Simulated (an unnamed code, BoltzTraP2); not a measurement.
**Carriers in LiF (Griceite)**

How do electrons and holes move in LiF (Griceite)? Find the band edges, their curvature and the transport coefficients against doping.

Program: the unnamed code. Level of theory: DFT LDA, scalar-relativistic, plane waves, PAW. Results are calculated unless marked as measured.

### Step 1. Starting point

The structure is cubic, space group Fm-3m (No. 225). Conventional cell: a = 4.028 Å, b = 4.028 Å, c = 4.028 Å, α = 90.00°, β = 90.00°, γ = 90.00°. Nearest to Li lie 6 F at 2.01 Å. F has 6 Li at 2.01 Å nearest. Farther neighbours and most contacts between anions are not listed.

Coordinates:

```cif
data_structure
_symmetry_space_group_name_H-M 'P 1'
_symmetry_Int_Tables_number 1
_cell_length_a 2.8482
_cell_length_b 2.8482
_cell_length_c 2.8482
_cell_angle_alpha 60.000
_cell_angle_beta 60.000
_cell_angle_gamma 60.000
_cell_volume 16.34
loop_
_atom_site_label
_atom_site_type_symbol
_atom_site_fract_x
_atom_site_fract_y
_atom_site_fract_z
_atom_site_occupancy
Li1 Li 0.00000 0.00000 0.00000 1
F2 F 0.50000 0.50000 0.50000 1
```

### Step 2. A first look on a coarse mesh

A cheap first run: it tells metal from semiconductor and sets the mesh and the occupations of what follows.

The input, input.yaml:

```yaml
crystal:
  lattice:
    - [0.0, 2.014, 2.014]
    - [2.014, 0.0, 2.014]
    - [2.014, 2.014, 0.0]
  atoms:
    - { symbol: Li, position: [0.0, 0.0, 0.0] }
    - { symbol: F, position: [0.5, 0.5, 0.5] }
kpoints:
  mp_grid: { grid: [8, 8, 8] }
hamiltonian:
  xc: lda
scf:
  occupations: { method: gaussian, width: 0.05 }
output:
  forces: true
  stress: true
  eigenvalues: true
```

Launch:

```sh
$ dft run input.yaml --threads 4 --pin off --max-ram 9216MiB --backend cpu --events-out ev --progress --plain --runs-dir out
```

Numbers of over 12 decimals in the logs are rounded to 6 here.

The log of the run:

```text
Engine: dft, aarch64-unknown-linux-gnu
Pseudopotentials: kind: paw
Pseudopotential: Li, paw, valence charge 3, recommended cutoff 420 eV (normal), Li.paw
Pseudopotential: F, paw, valence charge 7, recommended cutoff 420 eV (normal), F.paw
Functional definition: SPW92
  exchange = slater_x
  correlation = pw_c
Crystal: 2 atoms, lattice volume = 16.338 Å³
Basis set: ecut = 420 eV, 331 PW (Γ)
Bands: 9, of which v1, the nominal top of the filled ones, is band 5 counted from 1 (4 counted from 0)
Symmetry: 48 space group operations
Space group: Fm-3m (ITA 225), of the structure as read, at distance tolerance 2.5e-5 Å
k-points: 29 of 512
Non-local potential: Li, projectors of the file, l = 0: 3, l = 1: 2, l = 2: 1
Non-local potential: F, projectors of the file, l = 0: 2, l = 1: 2, l = 2: 1
PAW form: soft (Blöchl's): semilocal exchange-correlation on the pseudo side does not see the compensation charge
PAW frozen core: F, regenerated for the run's functional, and the local potential with it (the file was generated under x = pbe(κ = 0.804, μ = 0.219515), c = pbe(β = 0.066725))
PAW one-centre angular grid: Li, 110 points (default); XC on 64 Gauss nodes
PAW one-centre angular grid: F, 110 points (default); XC on 64 Gauss nodes
Initial density: superposition of atomic densities (neutral atoms: chi_scale 0, normalization atom), corrected by the library's trained network
Initial wavefunctions: pseudopotential atomic-orbital guess
Functional: x = slater, c = lda
SCF iter   1: F=—  HF=-998.687054 eV  |F-HF|=—  |Δ(HF+E_count)|=         —  Δρ=2.12e-2  dr2=5.02e-2  ethr=1.77e-3  ⟨swp⟩=4.3  Hψ=1584  notcnv=0
preconditioner: auto → none  [insulator: Δε(μ)=8.616 eV  Ē_g=21.999 eV  σ=0.050 eV  W_gap=1.00  n_scr=0 (ndim 8)  ℏωp=26.0 eV  f_vac=0.000  D(μ)=0.00/eV (n_scr^D=0)  ε∞_Penn≈2.4]
SCF iter   2: F=—  HF=-998.669368 eV  |F-HF|=—  |Δ(HF+E_count)|=   1.77e-2  Δρ=9.94e-3  dr2=6.49e-3  ethr=5.02e-4  ⟨swp⟩=2.9  Hψ=725  notcnv=0
SCF iter   3: F=—  HF=-998.666538 eV  |F-HF|=—  |Δ(HF+E_count)|=   2.83e-3  Δρ=2.03e-3  dr2=3.57e-4  ethr=6.49e-5  ⟨swp⟩=2.6  Hψ=474  notcnv=0
SCF iter   4: F=—  HF=-998.666162 eV  |F-HF|=—  |Δ(HF+E_count)|=   3.76e-4  Δρ=3.35e-4  dr2=6.78e-6  ethr=3.57e-6  ⟨swp⟩=2.0  Hψ=312  notcnv=0
SCF iter   5: F=—  HF=-998.666156 eV  |F-HF|=—  |Δ(HF+E_count)|=   6.11e-6  Δρ=3.86e-5  dr2=2.04e-7  ethr=6.78e-8  ⟨swp⟩=2.0  Hψ=290  notcnv=0
SCF iter   6: F=-998.666156 eV  HF=-998.666156 eV  |F-HF|=1.00e-10  |Δ(HF+E_count)|=   8.37e-8  Δρ=1.21e-6  dr2=1.63e-10  ethr=1.00e-9  ⟨swp⟩=4.6  Hψ=1022  notcnv=0
SCF 1 converged in 6 iterations: F = -998.666156 eV  dr2 = 1.63e-10
  greatest PAW one-centre occupation: 1.000 electrons in one spin orbital (limit 2), on the Li atom at site 0 (counted from 0), in its partial waves of l = 0
SCF converged after 6 iterations
Free energy (F): -998.666156 eV
Harris-Foulkes:  -998.666156 eV  (|F-HF|=1.00e-10)
Internal energy: -998.666156 eV  (E = F + TS)
E sigma→0 (E₀):  -998.666156 eV
Fermi energy:    5.002596 eV
--- Per-component energies (eV) ---
  E_band       = -118.868547
  E_kinetic    = 228.528484
  E_local      = -639.063630  (includes V_loc(G=0)·N_el)
  E_nonlocal   = 42.865132
  E_hartree    = 221.794478
  E_xc         = -89.573001
  E_vxc        = -116.072505  (∫ρ·V_xc dr)
  E_paw        = -206.203359  (= ΣΔE_a)
  E_vpaw       = -78.717438  (= ΣTr[D̂ρ^β])
  E_aug_tail   = 0.002175  (compensation charges beyond the density's cutoff)
  E_ewald      = -557.129686
  E_core_change = 0.113252  (= ΣΔE_core)
  E_smearing   = -0.000000  (= −TS)
  E_closure    = 0.000000  (closes the sum)
  Σ components = -998.666156   (vs F -998.666156, Δ=0.00e0)
--- Forces (eV/Å), atoms counted from 1 ---
  atom   1  Li    -0.00000000     0.00000000    -0.00000000
  atom   2  F      0.00000000    -0.00000000    -0.00000000
  max |Σ_I F_I| component: 4.08e-29 eV/Å
--- Stress (GPa, compression-positive) ---
       -6.461982      -0.000000      -0.000000
        0.000000      -6.461982       0.000000
       -0.000000      -0.000000      -6.461982
  P = ⅓ Tr σ = -6.4620 GPa (-64.620 kbar)
--- Band table (eV; the first three rows and the last of 29) ---
  k-point 0: bands = ["-39.1193", "-18.9991", "0.5808", "0.5808", "0.5808", "9.4241", "24.0334", "24.0334", "24.0334"]
  k-point 1: bands = ["-39.1092", "-18.9382", "0.1365", "0.5457", "0.5457", "9.8524", "20.7341", "22.4428", "22.4428"]
  k-point 2: bands = ["-39.0848", "-18.7858", "-0.8176", "0.4628", "0.4628", "10.6335", "18.1151", "20.6683", "20.6683"]
  k-point 28: bands = ["-39.0316", "-18.3001", "-1.5658", "-1.5658", "-0.2281", "15.2329", "15.2329", "17.6006", "19.5056"]
```

The job ended after 0.69 s (4 threads of Arm Neoverse V2, shared host; peak memory 0.23 GiB; 0.94 s of CPU time).

Numbers from this step:

```yaml
free_energy: -998.6662 eV
pressure: -6.462 GPa
energy_per_atom: -499.3331 eV
volume_per_atom: 8.169 Å³
vbm_k: 0, 0, 0
cbm_k: 0, 0, 0
gap_on_the_ground_state_mesh: 8.843 eV
direct_gap_on_the_ground_state_mesh: 8.843 eV
```

The cell starts stretched (-6.5 GPa), and the mesh shows a gap of 8.84 eV.

### Step 3. The cell as tabulated

The cell keeps its given size, so that the results do not carry the functional's error in volume. Symmetry or small forces leave the ions in place.

input.yaml, the sections that differ from step 2:

```yaml
kpoints:
  mp_grid: { grid: [10, 10, 10] }
scf:
  occupations: { method: gaussian, width: 0.02 }
output:
  forces: true
  stress: true
  eigenvalues: true
  populations: true
# crystal, hamiltonian: as in step 2
```

The log of the run:

```text
[...]
Crystal: 2 atoms, lattice volume = 16.338 Å³
Basis set: ecut = 420 eV, 331 PW (Γ)
Bands: 9, of which v1, the nominal top of the filled ones, is band 5 counted from 1 (4 counted from 0)
Symmetry: 48 space group operations
[...]
k-points: 47 of 1000
[...]
SCF iter   1: F=—  HF=-998.687102 eV  |F-HF|=—  |Δ(HF+E_count)|=         —  Δρ=2.16e-2  dr2=5.21e-2  ethr=1.77e-3  ⟨swp⟩=4.9  Hψ=2637  notcnv=0
[...]
SCF iter   6: F=-998.666306 eV  HF=-998.666306 eV  |F-HF|=1.66e-11  |Δ(HF+E_count)|=   2.54e-8  Δρ=8.02e-7  dr2=5.05e-11  ethr=4.96e-10  ⟨swp⟩=1.5  Hψ=1270  notcnv=0
SCF 1 converged in 6 iterations: F = -998.666306 eV  dr2 = 5.05e-11
[...]
SCF converged after 6 iterations
Free energy (F): -998.666306 eV
[...]
Internal energy: -998.666306 eV  (E = F + TS)
E sigma→0 (E₀):  -998.666306 eV
Fermi energy:    5.002493 eV
[...]
--- Stress (GPa, compression-positive) ---
       -6.459023       0.000000       0.000000
        0.000000      -6.459023      -0.000000
        0.000000      -0.000000      -6.459023
  P = ⅓ Tr σ = -6.4590 GPa (-64.590 kbar)
--- Band table (eV; the first three rows and the last of 47) ---
[...]
--- Löwdin populations: 2 sites ---
  site symbol       q [e]
     0     Li      2.2285
     1      F      7.7075
  spilling = 0.006402 (of n_electrons = 10.000000)
```

Wall time 0.29 s (4 threads); peak memory 0.25 GiB; 0.7 s of CPU time.

Numbers from this step:

* free energy: -998.6663 eV
* pressure: -6.459 GPa
* energy per atom: -499.3332 eV

At this level the gap is 8.84 eV on the k-mesh of the self-consistent run, which can miss the band edges.

### Step 4. Band mesh and path

A mesh of 24×24×24 points at fixed density shows where the extrema lie and feeds the interpolation.

input.yaml, the sections that differ from step 3:

```yaml
kpoints:
  mp_grid: { grid: [10, 10, 10] }
  band_path:
    path:
      - [[0.0, 0.0, 0.0], [0.5, 0.0, 0.5], [0.625, 0.25, 0.625]]
      - [[0.375, 0.375, 0.75], [0.0, 0.0, 0.0], [0.5, 0.5, 0.5], [0.5, 0.25, 0.75], [0.5, 0.0, 0.5]]
    npoints: 8
scf:
  occupations: { method: gaussian, width: 0.01 }
  n_extra_bands: 8
output:
  eigenvalues: true
  boltztrap: { nscf_kmesh: [24, 24, 24] }
checkpoint:
  read: start.run
  write: ck
  compress: false
  write_wavefunctions: false
  write_every: 100000
# crystal, hamiltonian: as in step 3
```

The log of the run:

```text
[...]
Crystal: 2 atoms, lattice volume = 16.338 Å³
Basis set: ecut = 420 eV, 331 PW (Γ)
Bands: 13, of which v1, the nominal top of the filled ones, is band 5 counted from 1 (4 counted from 0)
Symmetry: 48 space group operations
[...]
k-points: 47 of 1000
[...]
Stability of the state it starts from, as read at its close in the unpolarized treatment: not read negative (Ritz values of 1 − χ₀K, real part plus size of imaginary part, from 1.1 to 2.4, by its mixing steps under the symmetry group of the SCF that read it)
[...]
iter 1 solved again at ethr=6.52e-6 eV; its pass at ethr=3.10e-3 eV (dr2=6.52e-4 eV) is discarded
SCF iter   1: F=—  HF=-998.666306 eV  |F-HF|=—  |Δ(HF+E_count)|=         —  Δρ=4.03e-6  dr2=6.44e-10  ethr=6.52e-6  ⟨swp⟩=2.5  Hψ=4435  notcnv=0
eigensolver tolerance schedule: the retry pair's looser diagonalisation over-reported the residual by 1012953.27 of it (diagonalisation noise at an unbounded share of the residual, at the tolerance the schedule requests for it); recorded, not acted on — ethr = c·dr2/N_el stays at c = 1.0e-1
[...]
SCF iter   2: F=—  HF=-998.666306 eV  |F-HF|=—  |Δ(HF+E_count)|=   4.90e-7  Δρ=4.01e-6  dr2=8.62e-10  ethr=6.44e-12  ⟨swp⟩=4.3  Hψ=2157  notcnv=0
SCF iter   3: F=-998.666306 eV  HF=-998.666306 eV  |F-HF|=1.36e-10  |Δ(HF+E_count)|=  2.89e-10  Δρ=1.86e-6  dr2=1.33e-10  ethr=6.44e-12  ⟨swp⟩=1.0  Hψ=1556  notcnv=0
SCF 1 converged in 3 iterations: F = -998.666306 eV  dr2 = 1.33e-10
[...]
NSCF: frozen V_eff on 50 k-points
[...]
SCF converged after 3 iterations
Free energy (F): -998.666306 eV
[...]
Internal energy: -998.666306 eV  (E = F + TS)
E sigma→0 (E₀):  -998.666306 eV
Fermi energy:    5.002467 eV
[...]
--- Band table (eV; the first three rows and the last of 47) ---
  k-point 0: bands = [... 1 lower, -18.9991, 0.5808, 0.5808, 0.5808, 9.4241, 24.0334, 24.0334, 24.0334, ... 4 higher]
  k-point 1: bands = [... 1 lower, -18.9596, 0.2867, 0.5576, 0.5576, 9.7103, 21.4244, 22.8203, 22.8203, ... 4 higher]
  k-point 2: bands = [... 1 lower, -18.8534, -0.4179, 0.4983, 0.4983, 10.3382, 18.9743, 21.3346, 21.3346, ... 4 higher]
  k-point 46: bands = [... 1 lower, -18.2971, -1.8759, -1.2396, -0.2488, 15.1154, 15.4256, 17.6184, 19.5756, ... 4 higher]
```

It took 0.86 s on 4 threads; peak memory 0.27 GiB; 2.6 s of CPU time.

Electronic bands along the path, in eV, zero at the Fermi level of the run; v1 is the highest filled band, c1 the lowest empty one:

| point | v3 | v2 | v1 | c1 |
| --- | --- | --- | --- | --- |
| Γ | -4.42 | -4.42 | -4.42 | 4.42 |
| halfway | -5.89 | -4.95 | -4.95 | 6.71 |
| X | -7.53 | -5.45 | -5.45 | 10.00 |
| halfway | -7.39 | -5.63 | -5.38 | 10.01 |
| U | -7.00 | -6.03 | -5.18 | 9.67 |
| jump to K | -7.00 | -6.03 | -5.18 | 9.67 |
| halfway | -5.96 | -5.21 | -4.50 | 6.36 |
| Γ | -4.42 | -4.42 | -4.42 | 4.42 |
| halfway | -5.82 | -4.54 | -4.54 | 5.63 |
| L | -7.00 | -4.65 | -4.65 | 5.98 |
| halfway | -6.81 | -5.69 | -4.91 | 7.72 |
| W | -6.57 | -6.57 | -5.23 | 10.23 |
| halfway | -7.26 | -5.80 | -5.34 | 10.03 |
| X | -7.53 | -5.45 | -5.45 | 10.00 |

The electronic bands as a text plot (rows in eV):

```
    9.9 |          ++++++++                              ++++++++
    9.1 |         +                                     +
    8.4 |                  +                           +
    7.6 |       ++          ++                        +
    6.9 |     ++              ++                     +
    6.2 |                       +            ++++++++
    5.4 |    +                   ++++      ++
    4.7 |++++                        ++++++
    3.9 |
    3.2 |
    2.5 |
    1.7 |
    1.0 |
    0.2 |
   -0.5 |
   -1.2 |
   -2.0 |
   -2.7 |
   -3.5 |
   -4.2 |**                     *************
   -4.9 |  ********      *************   **  ****************
   -5.7 |     **   ********   *****        **        ***     ****
   -6.4 |       **         *****             ***       ******
   -7.2 |         *********                     *******     *****
         Γ           X  U|K            Γ         L        W     X
```

The path shows a nearly direct (within 0.01 eV) gap of 8.84 eV (valence top between K and Γ, conduction bottom at Γ).

### Step 5. Locating the extrema

An extremum need not lie on a mesh point. Small steps around each candidate give slope and curvature, and a Newton step moves towards the true extremum.

input.yaml, the sections that differ from step 4:

```yaml
kpoints:
  mp_grid: { grid: [10, 10, 10] }
output:
  eigenvalues: true
  eigenstates:
    kpoints:
      - [0.0, 0.083333333, -0.083333333]
      - [0.0, 0.101375529, -0.065291137]
      - [0.018042196, 0.083333333, -0.065291137]
      - [0.018042196, 0.101375529, -0.083333333]
      - [0.012757759, 0.096091092, -0.057817815]
      - [-0.012757759, 0.096091092, -0.083333333]
      - [0.012757759, 0.108848851, -0.070575574]
      - [-0.012757759, 0.083333333, -0.070575574]
      - [0.025515518, 0.096091092, -0.070575574]
      - [0.0, 0.070575574, -0.070575574]
      - [0.0, 0.065291137, -0.101375529]
      - [-0.018042196, 0.083333333, -0.101375529]
      - [-0.018042196, 0.065291137, -0.083333333]
      - [-0.012757759, 0.070575574, -0.108848851]
      - [0.012757759, 0.070575574, -0.083333333]
      - [-0.012757759, 0.057817815, -0.096091092]
      - [0.012757759, 0.083333333, -0.096091092]
      - [-0.025515518, 0.070575574, -0.096091092]
      - [0.0, 0.096091092, -0.096091092]
# crystal, hamiltonian, scf, checkpoint: as in step 4
```

The log of the run:

```text
[...]
Crystal: 2 atoms, lattice volume = 16.338 Å³
Basis set: ecut = 420 eV, 331 PW (Γ)
Bands: 13, of which v1, the nominal top of the filled ones, is band 5 counted from 1 (4 counted from 0)
Symmetry: 48 space group operations
[...]
k-points: 47 of 1000
[...]
SCF iter   3: F=-998.666306 eV  HF=-998.666306 eV  |F-HF|=1.36e-10  |Δ(HF+E_count)|=  2.89e-10  Δρ=1.86e-6  dr2=1.33e-10  ethr=6.44e-12  ⟨swp⟩=1.0  Hψ=1556  notcnv=0
SCF 1 converged in 3 iterations: F = -998.666306 eV  dr2 = 1.33e-10
[...]
SCF converged after 3 iterations
Free energy (F): -998.666306 eV
[...]
Internal energy: -998.666306 eV  (E = F + TS)
E sigma→0 (E₀):  -998.666306 eV
Fermi energy:    5.002467 eV
[...]
--- Band table (eV; the first three rows and the last of 47) ---
  k-point 0: bands = [... 1 lower, -18.9991, 0.5808, 0.5808, 0.5808, 9.4241, 24.0334, 24.0334, 24.0334, ... 4 higher]
  k-point 1: bands = [... 1 lower, -18.9596, 0.2867, 0.5576, 0.5576, 9.7103, 21.4244, 22.8203, 22.8203, ... 4 higher]
  k-point 2: bands = [... 1 lower, -18.8534, -0.4179, 0.4983, 0.4983, 10.3382, 18.9743, 21.3346, 21.3346, ... 4 higher]
  k-point 46: bands = [... 1 lower, -18.2971, -1.8759, -1.2396, -0.2488, 15.1154, 15.4256, 17.6184, 19.5756, ... 4 higher]
```

Wall time 0.39 s (4 threads); peak memory 0.24 GiB.

### Step 6. Locating the extrema

input.yaml, the sections that differ from step 5:

```yaml
output:
  eigenvalues: true
  eigenstates:
    kpoints:
      - [0.0, 0.073710025, -0.073710025]
      - [0.0, 0.07972409, -0.06769596]
      - [0.006014065, 0.073710025, -0.06769596]
      - [0.006014065, 0.07972409, -0.073710025]
      - [0.004252586, 0.077962611, -0.065204852]
      - [-0.004252586, 0.077962611, -0.073710025]
      - [0.004252586, 0.082215198, -0.069457439]
      - [-0.004252586, 0.073710025, -0.069457439]
      - [0.008505173, 0.077962611, -0.069457439]
      - [0.0, 0.069457439, -0.069457439]
      - [0.0, 0.06769596, -0.07972409]
      - [-0.006014065, 0.073710025, -0.07972409]
      - [-0.006014065, 0.06769596, -0.073710025]
      - [-0.004252586, 0.069457439, -0.082215198]
      - [0.004252586, 0.069457439, -0.073710025]
      - [-0.004252586, 0.065204852, -0.077962611]
      - [0.004252586, 0.073710025, -0.077962611]
      - [-0.008505173, 0.069457439, -0.077962611]
      - [0.0, 0.077962611, -0.077962611]
# crystal, kpoints, hamiltonian, scf, checkpoint: as in step 5
```

The log of the run:

```text
[...]
Crystal: 2 atoms, lattice volume = 16.338 Å³
Basis set: ecut = 420 eV, 331 PW (Γ)
Bands: 13, of which v1, the nominal top of the filled ones, is band 5 counted from 1 (4 counted from 0)
Symmetry: 48 space group operations
[...]
k-points: 47 of 1000
[...]
--- Band table (eV; the first three rows and the last of 47) ---
  k-point 0: bands = [... 1 lower, -18.9991, 0.5808, 0.5808, 0.5808, 9.4241, 24.0334, 24.0334, 24.0334, ... 4 higher]
  k-point 1: bands = [... 1 lower, -18.9596, 0.2867, 0.5576, 0.5576, 9.7103, 21.4244, 22.8203, 22.8203, ... 4 higher]
  k-point 2: bands = [... 1 lower, -18.8534, -0.4179, 0.4983, 0.4983, 10.3382, 18.9743, 21.3346, 21.3346, ... 4 higher]
  k-point 46: bands = [... 1 lower, -18.2971, -1.8759, -1.2396, -0.2488, 15.1154, 15.4256, 17.6184, 19.5756, ... 4 higher]
[key lines of the parts left out:]
SCF converged after 3 iterations
Free energy (F): -998.666306 eV
Fermi energy:    5.002467 eV
```

It took 0.31 s on 4 threads; peak memory 0.24 GiB; 0.73 s of CPU time.

[end of part 1 of 2]

[Launcher and loader lines and one remark on files are left out of these logs.]

[Logs are printed without paths, hosts, clocks, repeated set-up lines and the standing remarks that a program may print on its own settings, such as how far it seeks lower states.]

[Hosts, paths, dates, database ids (printed as entryN), source tags and the programs' standing remarks are cut or masked in the printed files.]
